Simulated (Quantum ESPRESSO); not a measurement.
# Magnetic state of ZrMnP from several starts, part 2 of 3

Wanted: the moments of ZrMnP and the energy of each order that was tried.

Quantum ESPRESSO 7.5; PBEsol; plane waves with GBRV 1.5 PBEsol potentials, no spin-orbit coupling.

So far, absolute magnetization (μB): step 2 (run 1, typed as ferro ++++) 9.39.

## Step 3: Run 2 (antiferro +−−+)

pw.in

```
&CONTROL
  calculation = 'scf'
  prefix = 'pwscf'
  outdir = './tmp'
  pseudo_dir = './pseudo'
  disk_io = 'nowf'
/
&SYSTEM
  ibrav = 0
  nat = 12
  ntyp = 4
  ecutwfc = 40
  ecutrho = 280
  nbnd = 81
  occupations = 'smearing'
  smearing = 'fd'
  degauss = 0.00734986
  nspin = 2
  starting_magnetization(1) = 0
  starting_magnetization(2) = 0.2333
  starting_magnetization(3) = -0.2333
  starting_magnetization(4) = 0
/
&ELECTRONS
  conv_thr = 2.4d-08
  electron_maxstep = 150
  mixing_beta = 0.3
/
ATOMIC_SPECIES
Zr     91.2240 zr_pbesol_v1.uspp.F.UPF
Mn1    54.9380 mn_pbesol_v1.5.uspp.F.UPF
Mn2    54.9380 mn_pbesol_v1.5.uspp.F.UPF
P      30.9738 p_pbesol_v1.5.uspp.F.UPF
CELL_PARAMETERS angstrom
   6.4484385102    0.0000000000    0.0000000000
   0.0000000000    3.6314312100    0.0000000000
   0.0000000000    0.0000000000    7.5877317903
ATOMIC_POSITIONS crystal
Zr      0.0329961200    0.2500000000    0.3238858900
Zr      0.5329961200    0.2500000000    0.1761141100
Zr      0.4670038800    0.7500000000    0.8238858900
Zr      0.9670038800    0.7500000000    0.6761141100
Mn1     0.8652108400    0.7500000000    0.0599014500
Mn2     0.6347891600    0.2500000000    0.5599014500
Mn2     0.3652108400    0.7500000000    0.4400985500
Mn1     0.1347891600    0.2500000000    0.9400985500
P       0.7651463200    0.2500000000    0.8722521600
P       0.2651463100    0.2500000000    0.6277478400
P       0.2348536800    0.7500000000    0.1277478400
P       0.7348536800    0.7500000000    0.3722521600
K_POINTS automatic
4 8 4 0 0 0
```

Started as:

```sh
OMP_NUM_THREADS=1 mpirun -n 4 pw.x -nk 4 -in pw.in > pw.out
```

The log of the run:

```text
[banner, memory and clock lines left out]
Program PWSCF v.7.5 starts

     Message from routine setup:
     using ibrav=0 with symmetry is DISCOURAGED, use correct ibrav instead

     bravais-lattice index     =            0
     lattice parameter (alat)  =      12.1858  a.u.
     unit-cell volume          =    1199.0601 (a.u.)^3
     number of atoms/cell      =           12
     number of atomic types    =            4
     number of electrons       =       128.00
     number of Kohn-Sham states=           81
     kinetic-energy cutoff     =      40.0000  Ry
     charge density cutoff     =     280.0000  Ry
     scf convergence threshold =      2.4E-08
     mixing beta               =       0.3000
     number of iterations used =            8  plain     mixing
     Exchange-correlation= SLA  PW   PSX  PSC
                           (   1   4  10   8   0   0   0)

     celldm(1)=  12.185783  celldm(2)=   0.000000  celldm(3)=   0.000000
     celldm(4)=   0.000000  celldm(5)=   0.000000  celldm(6)=   0.000000

     crystal axes: (cart. coord. in units of alat)
               a(1) = (   1.000000   0.000000   0.000000 )
               a(2) = (   0.000000   0.563149   0.000000 )
               a(3) = (   0.000000   0.000000   1.176677 )

     reciprocal axes: (cart. coord. in units 2 pi/alat)
               b(1) = (  1.000000  0.000000  0.000000 )
               b(2) = (  0.000000  1.775729  0.000000 )
               b(3) = (  0.000000  0.000000  0.849851 )

     PseudoPot. # 1 for Zr read from file:
     zr_pbesol_v1.uspp.F.UPF
     Pseudo is Ultrasoft + core correction, Zval = 12.0

     PseudoPot. # 2 for Mn read from file:
     mn_pbesol_v1.5.uspp.F.UPF
     Pseudo is Ultrasoft + core correction, Zval = 15.0

     PseudoPot. # 3 for Mn read from file:
     mn_pbesol_v1.5.uspp.F.UPF
     Pseudo is Ultrasoft + core correction, Zval = 15.0

     PseudoPot. # 4 for P  read from file:
     p_pbesol_v1.5.uspp.F.UPF
     Pseudo is Ultrasoft + core correction, Zval =  5.0

     atomic species   valence    mass     pseudopotential
     Zr               12.00    91.22400     Zr( 1.00)
     Mn1              15.00    54.93800     Mn( 1.00)
     Mn2              15.00    54.93800     Mn( 1.00)
     P                 5.00    30.97380     P ( 1.00)

     Starting magnetic structure
     atomic species   magnetization
     Zr              0.000
     Mn1             0.233
     Mn2            -0.233
     P               0.000

      4 Sym. Ops., with inversion, found ( 2 have fractional translation)

   Cartesian axes

     site n.     atom                  positions (alat units)
         1        Zr     tau(   1) = (   0.0329961   0.1407872   0.3811092  )
         2        Zr     tau(   2) = (   0.5329961   0.1407872   0.2072295  )
         3        Zr     tau(   3) = (   0.4670039   0.4223617   0.9694479  )
         4        Zr     tau(   4) = (   0.9670039   0.4223617   0.7955682  )
         5        Mn1    tau(   5) = (   0.8652108   0.4223617   0.0704847  )
         6        Mn2    tau(   6) = (   0.6347892   0.1407872   0.6588234  )
         7        Mn2    tau(   7) = (   0.3652108   0.4223617   0.5178540  )
         8        Mn1    tau(   8) = (   0.1347892   0.1407872   1.1061927  )
         9        P      tau(   9) = (   0.7651463   0.1407872   1.0263594  )
        10        P      tau(  10) = (   0.2651463   0.1407872   0.7386567  )
        11        P      tau(  11) = (   0.2348537   0.4223617   0.1503180  )
        12        P      tau(  12) = (   0.7348537   0.4223617   0.4380207  )

     number of k points=    50  Fermi-Dirac smearing, width (Ry)=  0.0073
                       cart. coord. in units 2pi/alat
        k(    1) = (   0.0000000   0.0000000   0.0000000), wk =   0.0078125
        k(    2) = (   0.0000000   0.0000000   0.2124627), wk =   0.0156250
        k(    3) = (   0.0000000   0.0000000  -0.4249253), wk =   0.0078125
        k(    4) = (   0.0000000   0.2219662   0.0000000), wk =   0.0156250
        k(    5) = (   0.0000000   0.2219662   0.2124627), wk =   0.0312500
        [... 45 further k-points ...]

     Dense  grid:    94913 G-vectors     FFT dimensions: (  72,  40,  80)

     Smooth grid:    40947 G-vectors     FFT dimensions: (  50,  30,  60)

     Check: negative core charge=   -0.000029
     Generating pointlists ...
     new r_m :   0.1708 (alat units)  2.0811 (a.u.) for type    1
     new r_m :   0.1533 (alat units)  1.8677 (a.u.) for type    2
     new r_m :   0.1533 (alat units)  1.8677 (a.u.) for type    3
     new r_m :   0.1533 (alat units)  1.8677 (a.u.) for type    4

     Initial potential from superposition of free atoms

     starting charge     125.9912, renormalised to     128.0000

     negative rho (up, down):  1.219E-01 1.219E-01
     Starting wfcs are  120 randomized atomic wfcs

     Self-consistent Calculation

     iteration #  1     ecut=    40.00 Ry     beta= 0.30
     Davidson diagonalization with overlap
     ethr =  1.00E-02,  avg # of iterations =  2.0

     negative rho (up, down):  1.213E-01 1.213E-01

     total energy              =   -1303.12949224 Ry
     estimated scf accuracy    <       2.45485038 Ry

     total magnetization       =    -0.00 Bohr mag/cell
     absolute magnetization    =    10.39 Bohr mag/cell

     iteration #  2     ecut=    40.00 Ry     beta= 0.30
     Davidson diagonalization with overlap
     ethr =  1.92E-03,  avg # of iterations =  4.3

     negative rho (up, down):  1.216E-01 1.216E-01

     total energy              =   -1303.12541600 Ry
     estimated scf accuracy    <       5.69703912 Ry

     total magnetization       =    -0.00 Bohr mag/cell
     absolute magnetization    =     9.32 Bohr mag/cell

     [... further iterations left out ...]

     iteration # 18     ecut=    40.00 Ry     beta= 0.30
     Davidson diagonalization with overlap
     ethr =  1.22E-10,  avg # of iterations =  1.5

     negative rho (up, down):  1.229E-01 1.229E-01

     total energy              =   -1303.74113886 Ry
     estimated scf accuracy    <       0.00000003 Ry

     total magnetization       =     0.00 Bohr mag/cell
     absolute magnetization    =     9.25 Bohr mag/cell

     iteration # 19     ecut=    40.00 Ry     beta= 0.30
     Davidson diagonalization with overlap
     ethr =  2.40E-11,  avg # of iterations =  2.9

     negative rho (up, down):  1.229E-01 1.229E-01

     Magnetic moment per site  (integrated on atomic sphere of radius R)
     atom   1 (R=0.171)  charge=  9.2547  magn= -0.0022
     atom   2 (R=0.171)  charge=  9.2547  magn=  0.0022
     atom   3 (R=0.171)  charge=  9.2547  magn=  0.0022
     atom   4 (R=0.171)  charge=  9.2547  magn= -0.0022
     atom   5 (R=0.153)  charge= 13.1340  magn=  1.9929
     atom   6 (R=0.153)  charge= 13.1340  magn= -1.9927
     atom   7 (R=0.153)  charge= 13.1340  magn= -1.9927
     atom   8 (R=0.153)  charge= 13.1340  magn=  1.9929
     atom   9 (R=0.153)  charge=  3.0347  magn= -0.0010
     atom  10 (R=0.153)  charge=  3.0347  magn=  0.0010
     atom  11 (R=0.153)  charge=  3.0347  magn= -0.0010
     atom  12 (R=0.153)  charge=  3.0347  magn=  0.0010

     End of self-consistent calculation

     Number of k-points >= 100: set verbosity='high' to print the bands.

     the Fermi energy is    16.0090 ev

!    total energy              =   -1303.74113887 Ry
     estimated scf accuracy    <          3.5E-09 Ry
     smearing contrib. (-TS)   =      -0.01740250 Ry
     internal energy E=F+TS    =   -1303.72373637 Ry

     The total energy is F=E-TS. E is the sum of the following terms:
     one-electron contribution =    -517.08436008 Ry
     hartree contribution      =     325.90300817 Ry
     xc contribution           =    -200.56100944 Ry
     ewald contribution        =    -911.98137502 Ry

     total magnetization       =     0.00 Bohr mag/cell
     absolute magnetization    =     9.25 Bohr mag/cell

     convergence has been achieved in  19 iterations
```

Run time: 3.6 min. Hardware: 4 MPI ranks of AMD EPYC 9R45, shared host; peak memory 1.5 GiB.

Spin moment in the atom's sphere by atom:

| atom | spin moment in the atom's sphere (μB) |
| --- | --- |
| Zr1 | 0.00 |
| Zr2 | 0.00 |
| Zr3 | 0.00 |
| Zr4 | 0.00 |
| Mn5 | 1.99 |
| Mn6 | -1.99 |
| Mn7 | -1.99 |
| Mn8 | 1.99 |
| P9 | 0.00 |
| P10 | 0.00 |
| P11 | 0.00 |
| P12 | 0.00 |

This step gave:

| Item | Value |
| --- | --- |
| smearing term TS | 0.2368 eV |
| magnetization | 0 μB |
| absolute magnetization | 9.25 μB |
| final state | antiferromagnetic |

Spin density in the ac plane at fractional y = 0.250, with atoms of Zr and Mn and P within 0.2 Å of it.

Ten even steps from '0' (-2.9 e/Å³) to '9' (3.0 e/Å³), each cell a mean:
```
579855444444444445
579855444444444445
556655444444444445
555554444444444444
444444444444444444
444444444444444444
444444444444444444
444444444443344444
444444444420144444
444444444420144444
444444444443444444
444444444444444444
444444444444444444
444444444444444444
444444444444444444
444444444444444444
444444444444444444
444444444444444444
445444444444444444
555554444444444444
556555444444444444
```
Columns run along a (6.4 Å), rows up along c (7.6 Å). Atoms in or near the plane, at fractional coordinates: Zr at (0.03, 0.32), Zr at (0.53, 0.18), Mn at (0.63, 0.56), Mn at (0.13, 0.94), P at (0.77, 0.87), P at (0.27, 0.63).

Valence density in the ac plane at fractional y = 0.250, with atoms of Zr and Mn and P within 0.2 Å of it. It is the smooth field of the valence electrons, not physical close to the nuclei.

Values in e/Å³, 11 rows by 16 columns, each cell a mean:
```
 2 12 16  9  1  0  0  0  0  0  1  1  1  1  1  0
 1  2  4  2  0  0  0  0  0  0  1  0  1  0  1  0
 0  0  0  0  1  0  0  0  0  0  0  1  1  1  0  0
 0  0  1  1  1  1  1  0  0  1  2  1  0  0  0  0
 0  0  1  1  1  1  1  0  2 11 14  8  1  0  0  0
 0  0  0  0  0  0  0  0  1  4  7  3  0  0  0  0
 3  3  1  0  0  0  0  0  0  0  0  0  0  0  1  2
 1  3  2  0  0  0  0  0  1  1  0  0  0  0  1  3
 2  1  1  0  0  0  1  3  2  3  2  0  0  0  0  1
 0  0  0  0  0  0  1  3  2  3  2  0  0  0  0  0
 0  2  3  1  0  0  0  0  1  1  0  0  0  0  0  0
```
Columns run along a (6.4 Å), rows up along c (7.6 Å). Atoms in or near the plane, at fractional coordinates: Zr at (0.03, 0.32), Zr at (0.53, 0.18), Mn at (0.63, 0.56), Mn at (0.13, 0.94), P at (0.77, 0.87), P at (0.27, 0.63).

## Step 4: Run 3, typed as antiferro +−+−

Edit pw.in of step 3 so:

```diff
@@ -44,4 +44,4 @@
 Mn2     0.6347891600    0.2500000000    0.5599014500
-Mn2     0.3652108400    0.7500000000    0.4400985500
-Mn1     0.1347891600    0.2500000000    0.9400985500
+Mn1     0.3652108400    0.7500000000    0.4400985500
+Mn2     0.1347891600    0.2500000000    0.9400985500
 P       0.7651463200    0.2500000000    0.8722521600
```

The log of the run:

```text
     [... lines left out ...]
Program PWSCF v.7.5 starts
     [... lines left out ...]
     number of atoms/cell      =           12
     [... lines left out ...]
     number of electrons       =       128.00
     number of Kohn-Sham states=           81
     kinetic-energy cutoff     =      40.0000  Ry
     charge density cutoff     =     280.0000  Ry
     scf convergence threshold =      2.4E-08
     [... lines left out ...]
      4 Sym. Ops. (no inversion) found ( 3 have fractional translation)
     [... lines left out ...]
     number of k points=    45  Fermi-Dirac smearing, width (Ry)=  0.0073
     [... lines left out ...]
     iteration # 18     ecut=    40.00 Ry     beta= 0.30
     [... lines left out ...]
     Magnetic moment per site  (integrated on atomic sphere of radius R)
     atom   1 (R=0.171)  charge=  9.2585  magn= -0.0515
     atom   2 (R=0.171)  charge=  9.2585  magn= -0.0515
     atom   3 (R=0.171)  charge=  9.2585  magn=  0.0515
     atom   4 (R=0.171)  charge=  9.2585  magn=  0.0515
     atom   5 (R=0.153)  charge= 13.1309  magn=  1.8502
     atom   6 (R=0.153)  charge= 13.1309  magn= -1.8499
     atom   7 (R=0.153)  charge= 13.1309  magn=  1.8502
     atom   8 (R=0.153)  charge= 13.1309  magn= -1.8499
     atom   9 (R=0.153)  charge=  3.0350  magn=  0.0050
     atom  10 (R=0.153)  charge=  3.0350  magn=  0.0050
     atom  11 (R=0.153)  charge=  3.0350  magn= -0.0050
     atom  12 (R=0.153)  charge=  3.0350  magn= -0.0050
     [... lines left out ...]
     the Fermi energy is    16.0680 ev
!    total energy              =   -1303.70748235 Ry
     estimated scf accuracy    <       0.00000002 Ry
     smearing contrib. (-TS)   =      -0.03039884 Ry
     [... lines left out ...]
     total magnetization       =     0.00 Bohr mag/cell
     absolute magnetization    =     8.78 Bohr mag/cell
     convergence has been achieved in  18 iterations
```

The job ended after 3.1 min (4 MPI ranks; peak memory 1.4 GiB; 12 min of CPU time).

Spin moment in the atom's sphere by atom:

```
atom  spin moment in the atom's sphere (μB)
 Zr1                                  -0.05
 Zr2                                  -0.05
 Zr3                                   0.05
 Zr4                                   0.05
 Mn5                                   1.85
 Mn6                                  -1.85
 Mn7                                   1.85
 Mn8                                  -1.85
  P9                                   0.01
 P10                                   0.01
 P11                                  -0.01
 P12                                  -0.01
```

This step gave:

* smearing term TS: 0.4136 eV
* magnetization: 0 μB
* absolute magnetization: 8.779 μB
* final state: antiferromagnetic

## Step 5: Ranking

An order is kept where moments of 0.15 μB or more survive with the typed signs; meshes match where a doubled cell samples the same k points as the first cell.

Orders:

```
         start        final state  typed order kept  energy over the lowest (meV a seeded atom)  largest site moment (μB)  net moment (μB a cell of the first run)  mesh matched  CPU time (s)
    ferro ++++      ferromagnetic               yes                                           0                     1.987                                    7.778           yes         568.7
antiferro +--+  antiferromagnetic               yes                                       23.88                     1.993                                        0           yes         853.7
antiferro +-+-  antiferromagnetic               yes                                       138.4                      1.85                                  6.67e-4           yes         748.2
```

## Step 6: The lowest state again, with its states saved

pw.in

```
&CONTROL
  calculation = 'scf'
  prefix = 'pwscf'
  outdir = './tmp'
  pseudo_dir = './pseudo'
  disk_io = 'low'
/
&SYSTEM
  ibrav = 0
  celldm(1) = 8
  nat = 12
  ntyp = 3
  ecutwfc = 40
  ecutrho = 280
  nbnd = 92
  occupations = 'smearing'
  smearing = 'fd'
  degauss = 0.00734986
  nspin = 2
  starting_magnetization(1) = 0
  starting_magnetization(2) = 0.2333
  starting_magnetization(3) = 0
/
&ELECTRONS
  conv_thr = 2.4d-08
  electron_maxstep = 150
  mixing_beta = 0.3
/
ATOMIC_SPECIES
Zr     91.2240 zr_pbesol_v1.uspp.F.UPF
Mn     54.9380 mn_pbesol_v1.5.uspp.F.UPF
P      30.9738 p_pbesol_v1.5.uspp.F.UPF
CELL_PARAMETERS alat
   1.5232228394710    0.0000000000000    0.0000000000000
   0.0000000000000    0.8578013034148    0.0000000000000
   0.0000000000000    0.0000000000000    1.7923418738479
ATOMIC_POSITIONS crystal
Zr      0.0329961200    0.2500000000    0.3238858900
Zr      0.5329961200    0.2500000000    0.1761141100
Zr      0.4670038800    0.7500000000    0.8238858900
Zr      0.9670038800    0.7500000000    0.6761141100
Mn      0.8652108400    0.7500000000    0.0599014500
Mn      0.6347891600    0.2500000000    0.5599014500
Mn      0.3652108400    0.7500000000    0.4400985500
Mn      0.1347891600    0.2500000000    0.9400985500
P       0.7651463200    0.2500000000    0.8722521600
P       0.2651463100    0.2500000000    0.6277478400
P       0.2348536800    0.7500000000    0.1277478400
P       0.7348536800    0.7500000000    0.3722521600
K_POINTS automatic
4 8 4 0 0 0
```

The log of the run:

```text
     [... lines left out ...]
Program PWSCF v.7.5 starts
     [... lines left out ...]
     number of atoms/cell      =           12
     [... lines left out ...]
     number of electrons       =       128.00
     number of Kohn-Sham states=           92
     kinetic-energy cutoff     =      40.0000  Ry
     charge density cutoff     =     280.0000  Ry
     scf convergence threshold =      2.4E-08
     [... lines left out ...]
      8 Sym. Ops., with inversion, found ( 6 have fractional translation)
     [... lines left out ...]
     number of k points=    45  Fermi-Dirac smearing, width (Ry)=  0.0073
     [... lines left out ...]
     iteration # 14     ecut=    40.00 Ry     beta= 0.30
     [... lines left out ...]
     Magnetic moment per site  (integrated on atomic sphere of radius R)
     atom   1 (R=0.260)  charge=  9.2570  magn= -0.0793
     atom   2 (R=0.260)  charge=  9.2570  magn= -0.0793
     atom   3 (R=0.260)  charge=  9.2570  magn= -0.0793
     atom   4 (R=0.260)  charge=  9.2570  magn= -0.0793
     atom   5 (R=0.233)  charge= 13.1325  magn=  1.9865
     atom   6 (R=0.233)  charge= 13.1325  magn=  1.9865
     atom   7 (R=0.233)  charge= 13.1325  magn=  1.9865
     atom   8 (R=0.233)  charge= 13.1325  magn=  1.9865
     atom   9 (R=0.233)  charge=  3.0342  magn= -0.0196
     atom  10 (R=0.233)  charge=  3.0342  magn= -0.0196
     atom  11 (R=0.233)  charge=  3.0342  magn= -0.0196
     atom  12 (R=0.233)  charge=  3.0342  magn= -0.0196
     [... lines left out ...]
     the Fermi energy is    16.0452 ev
!    total energy              =   -1303.74815837 Ry
     estimated scf accuracy    <       0.00000001 Ry
     smearing contrib. (-TS)   =      -0.01261192 Ry
     [... lines left out ...]
     total magnetization       =     7.78 Bohr mag/cell
     absolute magnetization    =     9.39 Bohr mag/cell
     convergence has been achieved in  14 iterations
```

It took 2.8 min on 4 MPI ranks; peak memory 1.5 GiB; 11 min of CPU time.

Numbers from this step:

| Property | Result |
| --- | --- |
| smearing term TS | 0.1716 eV |
| magnetization | 7.778 μB |
| absolute magnetization | 9.385 μB |
| final state | ferromagnetic |
| largest moment | 1.986 μB |

(Continued in part 3 of 3.)

[Logs and program files are shortened in this print: banners, set-up blocks, solver, clock and traceback lines can be left out without a mark of their own.]

[Logs are printed without paths, hosts, clocks, repeated set-up lines and the standing remarks that a program may print on its own settings, such as how far it seeks lower states.]

[Hosts, paths, dates, database ids (printed as entryN), source tags and the programs' standing remarks are cut or masked in the printed files.]

[Where a cell is said to come from a database of computed structures, the database is the Materials Project.]
